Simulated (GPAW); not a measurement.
# MgSe (F-43m): G0W0 on several meshes in GPAW

Aim: the GW shift of MgSe (F-43m) against the k mesh.

Calculated with GPAW 26.7.0; LDA and many-body steps on it, plane waves.

This is a report of a sequence of runs, with most program output left out.

## (1) Starting point

It takes space group F-43m (No. 216, cubic). Conventional cell: a = 5.938 Å, b = 5.938 Å, c = 5.938 Å, α = 90.00°, β = 90.00°, γ = 90.00°. Nearest to Mg lie 4 Se at 2.57 Å. Nearest to Se lie 4 Mg at 2.57 Å. Farther neighbours and most contacts between anions are not listed.

Coordinates:

```cif
data_structure
_symmetry_space_group_name_H-M 'P 1'
_symmetry_Int_Tables_number 1
_cell_length_a 4.1987
_cell_length_b 4.1987
_cell_length_c 4.1987
_cell_angle_alpha 60.000
_cell_angle_beta 60.000
_cell_angle_gamma 60.000
_cell_volume 52.34
loop_
_atom_site_label
_atom_site_type_symbol
_atom_site_fract_x
_atom_site_fract_y
_atom_site_fract_z
_atom_site_occupancy
Mg1 Mg 0.00000 0.00000 0.00000 1
Se2 Se 0.25000 0.25000 0.25000 1
```

The cell and positions are those that the Materials Project relaxed with its own functionals (PBE, PBE+U or r2SCAN), kept fixed. This is not the form that MgSe usually takes at ambient conditions.

## (2) Empty states on the mesh, 4×4×4 mesh, 479 bands

This step: GPAW 26.7.0; DFT, LDA, plane waves, PAW.

The sums over transitions need many empty states on a uniform mesh; this step solves for them.

Input file run.py:

```python
import json
import numpy as np
from gpaw.mpi import world
from gpaw import GPAW

calc = GPAW('gs.gpw').fixed_density(kpts={'size': (4, 4, 4), 'gamma': True},
    parallel={'domain': 1, 'band': 1},
    txt='nscf.txt')
calc.diagonalize_full_hamiltonian(nbands=479)
calc.write('full.gpw', mode='all')
res = {}
kpts = calc.get_ibz_k_points()
res['kpts'] = kpts
res['eigenvalues'] = [calc.get_eigenvalues(kpt=k) for k in range(len(kpts))]
res['n_electrons'] = calc.get_number_of_electrons()

if world.rank == 0:
    with open('result.json', 'w') as f:
        json.dump(res, f, default=lambda x: x.tolist())
```

Started as:

```
$ mpirun -n 4 gpaw python run.py
```

It took 6.2 s on 4 MPI ranks of Arm Neoverse V2, shared host; peak memory 0.95 GiB; 24 s of CPU time.

Numbers from this step:

```yaml
gap: 2.412 eV
k_of_the_valence_top: 0, 0, 0
k_of_the_conduction_bottom: 0, 0, 0
least_direct_gap: 2.412 eV
k_points_computed: 8
lowest_point_of_the_top_converged_band_above_the_valence_top: 240.1260 eV
```

On this mesh the gap is 2.412 eV.

## (3) 4×4×4

Now the one-shot GW correction: screening in the RPA, then the self-energy of the levels asked for.

This step: G0W0 on LDA, plane waves, PAW.

Input file run.py:

```python
import json
import numpy as np
from gpaw.mpi import world
from gpaw.response.g0w0 import G0W0

gw = G0W0('full.gpw',
    filename='gw',
    kpts=[0],
    bands=(6, 10),
    ecut=75,
    nbands=77,
    integrate_gamma='WS',
    ppa=True)
gw.calculate()
res = {mode: {k: v for k, v in r.items() if k != 'sigma_eskwn'}
       for mode, r in gw.all_results.items()}

if world.rank == 0:
    with open('result.json', 'w') as f:
        json.dump(res, f, default=lambda x: x.tolist())
```

Started as:

```
$ mpirun -n 4 gpaw python run.py
```

The job ended after 10 s (4 MPI ranks; peak memory 1.1 GiB).

This step gave:

```
G0W0 gap on the points computed              : 3.849 eV
least direct G0W0 gap on the computed points : 3.849 eV
Z at the valence top                         : 0.7912
Z at the conduction bottom                   : 0.8198
starting gap on the mesh                     : 2.412 eV
k of the valence top                         : 0, 0, 0
k of the conduction bottom                   : 0, 0, 0
```

The gap on the mesh goes from 2.41 eV to 3.85 eV, a correction of +1.44 eV.

## (4) Empty states on the mesh, 6×6×6 mesh, 87 bands

This step: DFT, LDA, plane waves, PAW.

Input file run.py:

```python
import json
import numpy as np
from gpaw.mpi import world
from gpaw import GPAW

calc = GPAW('gs.gpw').fixed_density(kpts={'size': (6, 6, 6), 'gamma': True},
    parallel={'domain': 1, 'band': 1},
    txt='nscf.txt')
calc.diagonalize_full_hamiltonian(nbands=87)
calc.write('full.gpw', mode='all')
res = {}
kpts = calc.get_ibz_k_points()
res['kpts'] = kpts
res['eigenvalues'] = [calc.get_eigenvalues(kpt=k) for k in range(len(kpts))]
res['n_electrons'] = calc.get_number_of_electrons()

if world.rank == 0:
    with open('result.json', 'w') as f:
        json.dump(res, f, default=lambda x: x.tolist())
```

Started as:

```
$ mpirun -n 4 gpaw python run.py
```

The job ended after 8.5 s (4 MPI ranks; peak memory 1.1 GiB; 34 s of CPU time).

Numbers from this step:

```yaml
gap: 2.412 eV
k_of_the_valence_top: 0, 0, 0
k_of_the_conduction_bottom: 0, 0, 0
least_direct_gap: 2.412 eV
k_points_computed: 16
lowest_point_of_the_top_converged_band_above_the_valence_top: 68.8918 eV
```

On this mesh the gap is 2.412 eV.

## (5) 6×6×6

This step: G0W0 on LDA, plane waves, PAW.

Input file run.py:

```python
import json
import numpy as np
from gpaw.mpi import world
from gpaw.response.g0w0 import G0W0

gw = G0W0('full.gpw',
    filename='gw',
    kpts=[0],
    bands=(6, 10),
    ecut=75,
    nbands=77,
    integrate_gamma='WS',
    ppa=True)
gw.calculate()
res = {mode: {k: v for k, v in r.items() if k != 'sigma_eskwn'}
       for mode, r in gw.all_results.items()}

if world.rank == 0:
    with open('result.json', 'w') as f:
        json.dump(res, f, default=lambda x: x.tolist())
```

Started as:

```
$ mpirun -n 4 gpaw python run.py
```

It took 43 s on 4 MPI ranks; peak memory 0.94 GiB; 2.9 min of CPU time.

This step gave:

```
G0W0 gap on the points computed              : 3.836 eV
least direct G0W0 gap on the computed points : 3.836 eV
Z at the valence top                         : 0.7918
Z at the conduction bottom                   : 0.8219
starting gap on the mesh                     : 2.412 eV
k of the valence top                         : 0, 0, 0
k of the conduction bottom                   : 0, 0, 0
```

Against G0W0 in GPAW (4×4×4 mesh, 77 bands, screening to 75 eV, Godby-Needs plasmon pole), the gap moves by −0.014 eV.

## (6) The runs together

Times are wall times on 4 MPI ranks of Arm Neoverse V2, shared host, good to a factor of about two.

| run | mesh | bands | screening cutoff (eV) | DFT gap (eV) | gap on the mesh (eV) | direct (eV) | time |
| --- | --- | --- | --- | --- | --- | --- | --- |
| 4×4×4 | 4×4×4 | 77 | 75 | 2.412 | 3.849 | 3.849 | 10 s |
| 6×6×6 | 6×6×6 | 77 | 75 | 2.412 | 3.836 | 3.836 | 43 s |

## (7) Summary of results

```
4×4×4        : 3.849 eV
6×6×6        : 3.836 eV
known limits : not at the basis limit; no spin-orbit coupling; coarse k mesh
```

What this shows: 6×6×6: −0.014 eV against 4×4×4. Bands and cutoff are finite, so the gap is not at the basis limit. The miss can reach some tenths of an eV and take either sign; the mesh is an error of its own. These stock PAW sets were not made for GW; the filled d or f shell of Se lies in the frozen core, which bears on start and correction. In the G0W0 runs levels were corrected at 1 k point alone, so a gap called «on the mesh» is the least over those, and an edge elsewhere would be missed. The 4×4×4 mesh is coarse for this cell, which bears on the long-range parts of exchange and screening. The many-body steps are scalar-relativistic: spin-orbit coupling is not in them.

[Paths, hosts, dates, memory and timing lines, banners, echoed tables and standing remarks are left out of the program output.]

[Logs are printed without paths, hosts, clocks, repeated set-up lines and the standing remarks that a program may print on its own settings, such as how far it seeks lower states.]

[Runs of the session that timed out or met a known fault of the program may be left out.]

[Hosts, paths, dates, database ids (printed as entryN), source tags and the programs' standing remarks are cut or masked in the printed files.]
